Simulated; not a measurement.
# BP: pressure against volume, fitted and tested on a withheld row

System: BP, 1 B and 1 P in the cell, space group F-43m. From the study “Grüneisen parameters and expansion of BP (F-43m)”.

Method: DFT PBE, scalar-relativistic, plane waves, PAW. Settings shared by all rows: cutoff 420 eV, 12×12×12 k-mesh, fixed occupations.

Each row is one run; the cell is scaled evenly and the fractional positions agree within 0.0002.

Results; the value marked ? is withheld (times on 2 threads of Intel Xeon 6975P-C (Granite Rapids), shared host):

```
volume (Å³/atom)  pressure (GPa)    time
          11.409            5.23  0.51 s
          11.585            2.53  0.46 s
          11.938               ?   0.5 s
          12.115           -4.52  0.58 s
           12.35           -7.19  0.51 s
```

Q: What pressure should the row at volume = 11.938 Å³/atom hold? Fit a suitable law to the other rows.

**Law.** The bulk modulus is B = −dP/d ln V, and it changes with volume, so the pressure is fitted as a parabola in u = ln(V/11.938). In symbols, P = c0 + c1 u + c2 u², with pressure in GPa.

**Fit.** Least squares on 4 rows gives c0 = -2.3343, c1 = -153.225 and c2 = 300.047.

```
volume (Å³/atom)          u  computed     fit  computed − fit
          11.409  -0.045324      5.23   5.227           0.003
          11.585  -0.030015      2.53   2.535          -0.005
          12.115   0.014718     -4.52  -4.524           0.004
           12.35   0.033929     -7.19  -7.188          -0.002
```

At V = 11.938, where u = 0, the slope gives B = −dP/d ln V = 153 GPa. The fit crosses zero pressure at u = -0.0148, V = 11.76 Å³/atom.

**Prediction.** At volume = 11.938 Å³/atom, u = 0, so the law predicts -2.334 GPa. The computed value is -2.34 GPa, within one unit of its last digit of the prediction. The row lies between fitted rows, so this is an interpolation.

[Logs are printed without paths, hosts, clocks, repeated set-up lines and the standing remarks that a program may print on its own settings, such as how far it seeks lower states.]

[Hosts, paths, dates, database ids (printed as entryN), source tags and the programs' standing remarks are cut or masked in the printed files.]

[A step with changed settings may run another functional than the one named; its input shows which.]
